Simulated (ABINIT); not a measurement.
# Beyond one shot: SiC (P6_3mc), part 2 of 3

Wanted: G0W0 and self-consistent gaps of SiC (P6_3mc), with the cost of the cycles.

ABINIT 10.8.3; PBE and many-body steps on it, plane waves. Known limits of the many-body steps: not at the basis limit; coarse k mesh.

So far. Step 5 (evGW0, cycle 1): Against G0W0 in ABINIT (3×3×1 mesh, 213 bands, screening to 130.6 eV, Godby-Needs plasmon pole), the gap moves by +0.105 eV. This first cycle still uses the starting levels; it takes the full correction, at all points of the mesh, and its linearised value is 3.433 eV, which differs from the one-shot value, so the two runs differ in points or set-up as well. Step 6 (evGW0, cycle 2): Against the cycle before, the gap moves by −0.028 eV.

## (7) evGW0, cycle 3

Level of this step: evGW0 on PBE, plane waves, norm-conserving pseudopotentials (ABINIT).

run.abi reads:

```
acell 3*1.0 Angstrom
rprim 
  3.076621010229 -0.000000000007 0.000000000000
  -1.538310505109 2.664431952678 0.000000000000
  0.000000000000 0.000000000000 15.098084320000
ntypat 2
znucl 14 6
natom 12
typat 1 1 1 1 1 1 2 2 2 2 2 2
xred 
  0.333333333333 0.666666666667 0.832986150000
  0.666666666667 0.333333333333 0.332986150000
  0.666666666667 0.333333333333 0.666500600000
  0.333333333333 0.666666666667 0.166500600000
  0.000000000000 0.000000000000 0.499729420000
  0.000000000000 0.000000000000 0.999729420000
  0.000000000000 0.000000000000 0.874366410000
  0.000000000000 0.000000000000 0.374366410000
  0.333333333333 0.666666666667 0.707996780000
  0.666666666667 0.333333333333 0.207996780000
  0.666666666667 0.333333333333 0.541521640000
  0.333333333333 0.666666666667 0.041521640000
pp_dirpath "pseudos"
pseudos "Si.upf, C.upf"
ecut 37
ngkpt 3 3 1
nshiftk 1
shiftk 0 0 0
kptopt 1
chksymbreak 0
istwfk *1
occopt 1
irdwfk 1
optdriver 4
nband 213
gwcalctyp 10
ecutsigx 37
symsigma 1
nkptgw 3
kptgw 
  0.0000000000 0.0000000000 0.0000000000
  0.3333333333 0.0000000000 0.0000000000
  0.3333333333 0.3333333333 0.0000000000
bdgw 
  1 37
  1 37
  1 37
ecuteps 4.8
irdscr 1
ppmodel 1
irdqps 1
indata_prefix "in"
outdata_prefix "out"
tmpdata_prefix "tmp"
```

Launch:

```bash
$ OMP_NUM_THREADS=1 mpirun -n 8 abinit run.abi > log
```

The log of the run:

```text
.Version 10.8.3 of ABINIT. v10.8.2 released Aug 2026.

 Symmetries : space group P6_3 m c (#186); Bravais hP (primitive hexag.)
[... echo of the input left out ...]
== DATASET  1 ==================================================================
-   mpi_nproc: 8, omp_nthreads: 1 (-1 if OMP is not activated)

--- !DatasetInfo
iteration_state: {dtset: 1, }
dimensions: {natom: 12, nkpt: 3, mband: 213, nsppol: 1, nspinor: 1, nspden: 1, mpw: 9054, }
cutoff_energies: {ecut:  37.0, pawecutdg:  -1.0, }
[...]
Convergence of QP corrections
 >>>>> For spin  1 <<<<<
.  kptgw no:  1; Maximum DeltaE = (   0.155  -0.060) for band index:  1
.  kptgw no:  2; Maximum DeltaE = (  -0.024  -0.012) for band index:  8
.  kptgw no:  3; Maximum DeltaE = (   0.028   0.000) for band index: 35

== END DATASET(S) ==============================================================
================================================================================

 -outvars: echo values of variables after computation  --------
           etotal      0.0000000000E+00
            nband         213
             nkpt           3
          spgroup         186
 [... the other variables as echoed above ...]

 Calculation completed.
```

Run time: 90 s. Hardware: 8 MPI ranks of Arm Neoverse V2, shared host; peak memory 3.4 GiB.

This step gave:

| Item | Value |
| --- | --- |
| quasiparticle gap on the points computed | 3.540 eV |
| gap of the density functional on the mesh | 2.828 eV |
| k of the valence top | 0, 0, 0 |
| k of the conduction bottom | 0.3333, 0, 0 |
| least direct quasiparticle gap on the computed points | 4.539 eV |

Against the cycle before, the gap moves by −0.004 eV.

## (8) Screening, 3×3×1 mesh, 213 bands, screening to 130.6 eV

This step: RPA screening on PBE, plane waves, norm-conserving pseudopotentials.

Changes to run.abi since step 7:

```diff
@@ -33,20 +33,13 @@
 irdwfk 1
-optdriver 4
+optdriver 3
 nband 213
+ecuteps 4.8
+inclvkb 2
+awtr 1
+symchi 1
 gwcalctyp 10
-ecutsigx 37
-symsigma 1
-nkptgw 3
-kptgw 
-  0.0000000000 0.0000000000 0.0000000000
-  0.3333333333 0.0000000000 0.0000000000
-  0.3333333333 0.3333333333 0.0000000000
-bdgw 
-  1 37
-  1 37
-  1 37
-ecuteps 4.8
-irdscr 1
-ppmodel 1
-irdqps 1
+mbpt_sciss 0.957 eV
+nqptdm 1
+qptdm 
+  0 0 0
 indata_prefix "in"
```

The log of the run:

```text
.Version 10.8.3 of ABINIT. v10.8.2 released Aug 2026.

 Symmetries : space group P6_3 m c (#186); Bravais hP (primitive hexag.)
[... echo of the input left out ...]
== DATASET  1 ==================================================================
-   mpi_nproc: 8, omp_nthreads: 1 (-1 if OMP is not activated)

--- !DatasetInfo
iteration_state: {dtset: 1, }
dimensions: {natom: 12, nkpt: 3, mband: 213, nsppol: 1, nspinor: 1, nspden: 1, mpw: 9054, }
cutoff_energies: {ecut:  37.0, pawecutdg:  -1.0, }
electrons: {nelect:   4.80000000E+01, charge:   0.00000000E+00, occopt:   1.00000000E+00, tsmear:   1.00000000E-02, }

 SCREENING: Calculation of the susceptibility and dielectric matrices

 Based on a program developped by R.W. Godby, V. Olevano, G. Onida, and L. Reining.
 Incorporated in ABINIT by V. Olevano, G.-M. Rignanese, and M. Torrent.
.Using double precision arithmetic ; gwpc =  8

[... cell and pseudopotentials left out ...]
--------------------------------------------------------------------------------

 ==== K-mesh for the wavefunctions ====
 Number of points in the irreducible wedge :     3
[... list of points left out ...]
 Together with 12 symmetry operations and time-reversal symmetry
 yields     9 points in the full Brillouin Zone.

 ==== Q-mesh for the screening function ====
 Number of points in the irreducible wedge :     3
[... list of points left out ...]
 Together with 12 symmetry operations and time-reversal symmetry
 yields     9 points in the full Brillouin Zone.

 setmesh: FFT mesh size selected  =    20x   20x  108
          total number of points  =        43200

 vcoul_init : cutoff-mode = AUXILIARY_FUNCTION
 q-points for optical limit:   1
     1)      0.000010    0.000020    0.000030

 Dielectric matrix will be calculated only for some
 selected q points provided by the user through the input variables
 nqptdm and qptdm

- screening: taking advantage of time-reversal symmetry
- Maximum band index for partially occupied states nbvw = 24
- Remaining bands to be divided among processors   nbcw = 189
- Number of bands treated by each node ~23

 rdqps: reading QP wavefunctions of the previous step
        looking for file in_QPS
 file not found, 1st iteration initialized with KS eigenelements

 screening : performing a first self-consistency
 update of the energies in W by a scissor operator
 applying a scissor operator of [eV] :   0.957

 Number of electrons calculated from density =   48.0000; Expected =   48.0000
 average of density, n =  0.057470
 r_s =    1.6075
 omega_plasma =   23.1248 [eV]

 calculating chi0 at frequencies [eV] :
  1    0.000000E+00    0.000000E+00
  2    0.000000E+00    2.312478E+01

--------------------------------------------------------------------------------
  q-point number  1        q = ( 0.000000, 0.000000, 0.000000) [r.l.u.]
--------------------------------------------------------------------------------
[... chi0 elements left out ...]
 For q-point:  0.000010 0.000020 0.000030
  dielectric constant =   8.7398
  dielectric constant without local fields =   9.4733

  Average fulfillment of the sum rule on Im[epsilon] for q-point    1 :     91.84  [%]
[... wings left out ...]
== END DATASET(S) ==============================================================
================================================================================

 -outvars: echo values of variables after computation  --------
           etotal      0.0000000000E+00
            nband         213
             nkpt           3
          spgroup         186
 [... the other variables as echoed above ...]

 Calculation completed.
```

The job ended after 24 s (8 MPI ranks; peak memory 2.4 GiB).

This step gave:

| Item | Value |
| --- | --- |
| ε∞ with local fields, on this mesh, along the program's q direction | 8.740 |
| the same without local fields | 9.473 |
| plasma frequency | 23.12 eV |
| plane waves in the screening matrix | 407 |

This screening uses the functional's bands under a rigid shift, the mean opening of the cycle before.

## (9) Screening, 3×3×1 mesh, 213 bands, screening to 130.6 eV

This step: RPA screening on PBE from quasiparticle energies, plane waves, norm-conserving pseudopotentials.

Changes to run.abi since step 8:

```diff
@@ -39,7 +39,8 @@
 symchi 1
+irdqps 1
 gwcalctyp 10
-mbpt_sciss 0.957 eV
-nqptdm 1
+nqptdm 2
 qptdm 
-  0 0 0
+  0.3333333333 0.0000000000 0.0000000000
+  0.3333333333 0.3333333333 0.0000000000
 indata_prefix "in"
```

mrgscr.stdin reads:

```
2
merged
q0_SCR
out_SCR
1
```

Launch:

```bash
$ OMP_NUM_THREADS=1 mpirun -n 8 abinit run.abi > log; mrgscr < mrgscr.stdin
```

The log of the run:

```text
.Version 10.8.3 of ABINIT. v10.8.2 released Aug 2026.

 Symmetries : space group P6_3 m c (#186); Bravais hP (primitive hexag.)
[... echo of the input left out ...]
== DATASET  1 ==================================================================
-   mpi_nproc: 8, omp_nthreads: 1 (-1 if OMP is not activated)

--- !DatasetInfo
iteration_state: {dtset: 1, }
dimensions: {natom: 12, nkpt: 3, mband: 213, nsppol: 1, nspinor: 1, nspden: 1, mpw: 9054, }
cutoff_energies: {ecut:  37.0, pawecutdg:  -1.0, }
[...]
q-point number  2        q = ( 0.333333, 0.333333, 0.000000) [r.l.u.]
--------------------------------------------------------------------------------
[... chi0 elements left out ...]
  Average fulfillment of the sum rule on Im[epsilon] for q-point    3 :     82.50  [%]

== END DATASET(S) ==============================================================
================================================================================

 -outvars: echo values of variables after computation  --------
           etotal      0.0000000000E+00
            nband         213
             nkpt           3
          spgroup         186
 [... the other variables as echoed above ...]

 Calculation completed.
```

Elapsed: 9.4 s, on 8 MPI ranks; peak memory 1.5 GiB; 75 s of CPU time.

Numbers from this step:

| Item | Value |
| --- | --- |
| plasma frequency | 23.12 eV |
| plane waves in the screening matrix | 407 |

This screening reads the quasiparticle levels of the cycle before.

## (10) evGW, cycle 1

This step: evGW on PBE, plane waves, norm-conserving pseudopotentials.

Changes to run.abi since step 9:

```diff
@@ -33,14 +33,20 @@
 irdwfk 1
-optdriver 3
+optdriver 4
 nband 213
-ecuteps 4.8
-inclvkb 2
-awtr 1
-symchi 1
-irdqps 1
 gwcalctyp 10
-nqptdm 2
-qptdm 
+ecutsigx 37
+symsigma 1
+nkptgw 3
+kptgw 
+  0.0000000000 0.0000000000 0.0000000000
   0.3333333333 0.0000000000 0.0000000000
   0.3333333333 0.3333333333 0.0000000000
+bdgw 
+  1 37
+  1 37
+  1 37
+ecuteps 4.8
+irdscr 1
+ppmodel 1
+irdqps 1
 indata_prefix "in"
```

Launch:

```bash
$ OMP_NUM_THREADS=1 mpirun -n 8 abinit run.abi > log
```

The log of the run:

```text
.Version 10.8.3 of ABINIT. v10.8.2 released Aug 2026.

 Symmetries : space group P6_3 m c (#186); Bravais hP (primitive hexag.)
[... echo of the input left out ...]
== DATASET  1 ==================================================================
-   mpi_nproc: 8, omp_nthreads: 1 (-1 if OMP is not activated)

--- !DatasetInfo
iteration_state: {dtset: 1, }
dimensions: {natom: 12, nkpt: 3, mband: 213, nsppol: 1, nspinor: 1, nspden: 1, mpw: 9054, }
cutoff_energies: {ecut:  37.0, pawecutdg:  -1.0, }
[...]
Convergence of QP corrections
 >>>>> For spin  1 <<<<<
.  kptgw no:  1; Maximum DeltaE = (  -0.353   0.000) for band index:  1
.  kptgw no:  2; Maximum DeltaE = (  -0.224   0.008) for band index:  5
.  kptgw no:  3; Maximum DeltaE = (  -0.234   0.014) for band index:  4

== END DATASET(S) ==============================================================
================================================================================

 -outvars: echo values of variables after computation  --------
           etotal      0.0000000000E+00
            nband         213
             nkpt           3
          spgroup         186
 [... the other variables as echoed above ...]

 Calculation completed.
```

It took 90 s on 8 MPI ranks; peak memory 3.4 GiB.

Numbers from this step:

```
quasiparticle gap on the points computed              : 3.686 eV
gap of the density functional on the mesh             : 2.828 eV
k of the valence top                                  : 0, 0, 0
k of the conduction bottom                            : 0.3333, 0, 0
least direct quasiparticle gap on the computed points : 4.697 eV
```

Against G0W0 in ABINIT (3×3×1 mesh, 213 bands, screening to 130.6 eV, Godby-Needs plasmon pole), the gap moves by +0.219 eV.

## (11) Screening, 3×3×1 mesh, 213 bands, screening to 130.6 eV

This step: RPA screening on PBE, plane waves, norm-conserving pseudopotentials.

Changes to run.abi since step 10:

```diff
@@ -33,20 +33,13 @@
 irdwfk 1
-optdriver 4
+optdriver 3
 nband 213
+ecuteps 4.8
+inclvkb 2
+awtr 1
+symchi 1
 gwcalctyp 10
-ecutsigx 37
-symsigma 1
-nkptgw 3
-kptgw 
-  0.0000000000 0.0000000000 0.0000000000
-  0.3333333333 0.0000000000 0.0000000000
-  0.3333333333 0.3333333333 0.0000000000
-bdgw 
-  1 37
-  1 37
-  1 37
-ecuteps 4.8
-irdscr 1
-ppmodel 1
-irdqps 1
+mbpt_sciss 1.118 eV
+nqptdm 1
+qptdm 
+  0 0 0
 indata_prefix "in"
```

The log of the run:

```text
.Version 10.8.3 of ABINIT. v10.8.2 released Aug 2026.

 Symmetries : space group P6_3 m c (#186); Bravais hP (primitive hexag.)
[... echo of the input left out ...]
== DATASET  1 ==================================================================
-   mpi_nproc: 8, omp_nthreads: 1 (-1 if OMP is not activated)

--- !DatasetInfo
iteration_state: {dtset: 1, }
dimensions: {natom: 12, nkpt: 3, mband: 213, nsppol: 1, nspinor: 1, nspden: 1, mpw: 9054, }
cutoff_energies: {ecut:  37.0, pawecutdg:  -1.0, }
[...]
[... chi0 elements left out ...]
 For q-point:  0.000010 0.000020 0.000030
  dielectric constant =   8.5900
  dielectric constant without local fields =   9.3000

  Average fulfillment of the sum rule on Im[epsilon] for q-point    1 :     92.86  [%]
[... wings left out ...]
== END DATASET(S) ==============================================================
================================================================================

 -outvars: echo values of variables after computation  --------
           etotal      0.0000000000E+00
            nband         213
             nkpt           3
          spgroup         186
 [... the other variables as echoed above ...]

 Calculation completed.
```

The job ended after 24 s (8 MPI ranks; peak memory 2.4 GiB; 3.1 min of CPU time).

Numbers from this step:

- ε∞ with local fields, on this mesh, along the program's q direction: 8.59
- the same without local fields: 9.3
- plasma frequency: 23.12 eV
- plane waves in the screening matrix: 407

This screening uses the functional's bands under a rigid shift, the mean opening of the cycle before.

## (12) Screening, 3×3×1 mesh, 213 bands, screening to 130.6 eV

This step: RPA screening on PBE from quasiparticle energies, plane waves, norm-conserving pseudopotentials.

Changes to run.abi since step 11:

```diff
@@ -39,7 +39,8 @@
 symchi 1
+irdqps 1
 gwcalctyp 10
-mbpt_sciss 1.118 eV
-nqptdm 1
+nqptdm 2
 qptdm 
-  0 0 0
+  0.3333333333 0.0000000000 0.0000000000
+  0.3333333333 0.3333333333 0.0000000000
 indata_prefix "in"
```

mrgscr.stdin is that of step 9.

Launch:

```bash
$ OMP_NUM_THREADS=1 mpirun -n 8 abinit run.abi > log; mrgscr < mrgscr.stdin
```

The log of the run:

```text
.Version 10.8.3 of ABINIT. v10.8.2 released Aug 2026.

 Symmetries : space group P6_3 m c (#186); Bravais hP (primitive hexag.)
[... echo of the input left out ...]
== DATASET  1 ==================================================================
-   mpi_nproc: 8, omp_nthreads: 1 (-1 if OMP is not activated)

--- !DatasetInfo
iteration_state: {dtset: 1, }
dimensions: {natom: 12, nkpt: 3, mband: 213, nsppol: 1, nspinor: 1, nspden: 1, mpw: 9054, }
cutoff_energies: {ecut:  37.0, pawecutdg:  -1.0, }
[...]
q-point number  2        q = ( 0.333333, 0.333333, 0.000000) [r.l.u.]
--------------------------------------------------------------------------------
[... chi0 elements left out ...]
  Average fulfillment of the sum rule on Im[epsilon] for q-point    3 :     83.07  [%]

== END DATASET(S) ==============================================================
================================================================================

 -outvars: echo values of variables after computation  --------
           etotal      0.0000000000E+00
            nband         213
             nkpt           3
          spgroup         186
 [... the other variables as echoed above ...]

 Calculation completed.
```

Run time: 9.4 s. Hardware: 8 MPI ranks; peak memory 1.5 GiB; 74 s of CPU time.

This step gave:

```yaml
plasma_frequency: 23.12 eV
plane_waves_in_the_screening_matrix: 407
```

This screening reads the quasiparticle levels of the cycle before.

## (13) evGW, cycle 2

This step: evGW on PBE, plane waves, norm-conserving pseudopotentials.

Changes to run.abi since step 12:

```diff
@@ -33,14 +33,20 @@
 irdwfk 1
-optdriver 3
+optdriver 4
 nband 213
-ecuteps 4.8
-inclvkb 2
-awtr 1
-symchi 1
-irdqps 1
 gwcalctyp 10
-nqptdm 2
-qptdm 
+ecutsigx 37
+symsigma 1
+nkptgw 3
+kptgw 
+  0.0000000000 0.0000000000 0.0000000000
   0.3333333333 0.0000000000 0.0000000000
   0.3333333333 0.3333333333 0.0000000000
+bdgw 
+  1 37
+  1 37
+  1 37
+ecuteps 4.8
+irdscr 1
+ppmodel 1
+irdqps 1
 indata_prefix "in"
```

Launch:

```bash
$ OMP_NUM_THREADS=1 mpirun -n 8 abinit run.abi > log
```

The log of the run:

```text
.Version 10.8.3 of ABINIT. v10.8.2 released Aug 2026.

 Symmetries : space group P6_3 m c (#186); Bravais hP (primitive hexag.)
[... echo of the input left out ...]
== DATASET  1 ==================================================================
-   mpi_nproc: 8, omp_nthreads: 1 (-1 if OMP is not activated)

--- !DatasetInfo
iteration_state: {dtset: 1, }
dimensions: {natom: 12, nkpt: 3, mband: 213, nsppol: 1, nspinor: 1, nspden: 1, mpw: 9054, }
cutoff_energies: {ecut:  37.0, pawecutdg:  -1.0, }
[...]
Convergence of QP corrections
 >>>>> For spin  1 <<<<<
.  kptgw no:  1; Maximum DeltaE = (   0.051  -0.033) for band index:  2
.  kptgw no:  2; Maximum DeltaE = (  -0.017   0.013) for band index:  2
.  kptgw no:  3; Maximum DeltaE = (   0.024   0.014) for band index:  3

== END DATASET(S) ==============================================================
================================================================================

 -outvars: echo values of variables after computation  --------
           etotal      0.0000000000E+00
            nband         213
             nkpt           3
          spgroup         186
 [... the other variables as echoed above ...]

 Calculation completed.
```

It took 90 s on 8 MPI ranks; peak memory 3.4 GiB; 12 min of CPU time.

This step gave:

* quasiparticle gap on the points computed: 3.698 eV
* gap of the density functional on the mesh: 2.828 eV
* k of the valence top: 0, 0, 0
* k of the conduction bottom: 0.3333, 0, 0
* least direct quasiparticle gap on the computed points: 4.71 eV

Against the cycle before, the gap moves by +0.012 eV.

## (14) Screening, 3×3×1 mesh, 213 bands, screening to 130.6 eV

This step: RPA screening on PBE, plane waves, norm-conserving pseudopotentials.

Changes to run.abi since step 13:

```diff
@@ -33,20 +33,13 @@
 irdwfk 1
-optdriver 4
+optdriver 3
 nband 213
+ecuteps 4.8
+inclvkb 2
+awtr 1
+symchi 1
 gwcalctyp 10
-ecutsigx 37
-symsigma 1
-nkptgw 3
-kptgw 
-  0.0000000000 0.0000000000 0.0000000000
-  0.3333333333 0.0000000000 0.0000000000
-  0.3333333333 0.3333333333 0.0000000000
-bdgw 
-  1 37
-  1 37
-  1 37
-ecuteps 4.8
-irdscr 1
-ppmodel 1
-irdqps 1
+mbpt_sciss 1.132 eV
+nqptdm 1
+qptdm 
+  0 0 0
 indata_prefix "in"
```

The log of the run:

```text
.Version 10.8.3 of ABINIT. v10.8.2 released Aug 2026.

 Symmetries : space group P6_3 m c (#186); Bravais hP (primitive hexag.)
[... echo of the input left out ...]
== DATASET  1 ==================================================================
-   mpi_nproc: 8, omp_nthreads: 1 (-1 if OMP is not activated)

--- !DatasetInfo
iteration_state: {dtset: 1, }
dimensions: {natom: 12, nkpt: 3, mband: 213, nsppol: 1, nspinor: 1, nspden: 1, mpw: 9054, }
cutoff_energies: {ecut:  37.0, pawecutdg:  -1.0, }
[...]
[... chi0 elements left out ...]
 For q-point:  0.000010 0.000020 0.000030
  dielectric constant =   8.5772
  dielectric constant without local fields =   9.2853

  Average fulfillment of the sum rule on Im[epsilon] for q-point    1 :     92.94  [%]
[... wings left out ...]
== END DATASET(S) ==============================================================
================================================================================

 -outvars: echo values of variables after computation  --------
           etotal      0.0000000000E+00
            nband         213
             nkpt           3
          spgroup         186
 [... the other variables as echoed above ...]

 Calculation completed.
```

Wall time 24 s (8 MPI ranks); peak memory 2.4 GiB; 3.1 min of CPU time.

Numbers from this step:

* ε∞ with local fields, on this mesh, along the program's q direction: 8.577
* the same without local fields: 9.285
* plasma frequency: 23.12 eV
* plane waves in the screening matrix: 407

This screening uses the functional's bands under a rigid shift, the mean opening of the cycle before.

(Part 2 of 3 ends here.)

[Paths, hosts, dates, memory and timing lines, banners, echoed tables and standing remarks are left out of the program output.]

[Logs are printed without paths, hosts, clocks, repeated set-up lines and the standing remarks that a program may print on its own settings, such as how far it seeks lower states.]

[Runs of the session that timed out or met a known fault of the program may be left out.]

[Hosts, paths, dates, database ids (printed as entryN), source tags and the programs' standing remarks are cut or masked in the printed files.]

[G0W0 gaps are taken among the corrected bands and points alone; a level outside them can change the order at an edge.]

[Where the unnamed code stands beside ABINIT at settings called matched, ABINIT's density can come from a denser mesh and the files from another edition; pairs whose starting gaps differed by over 0.03 eV were left out, so agreement reads better than it is.]
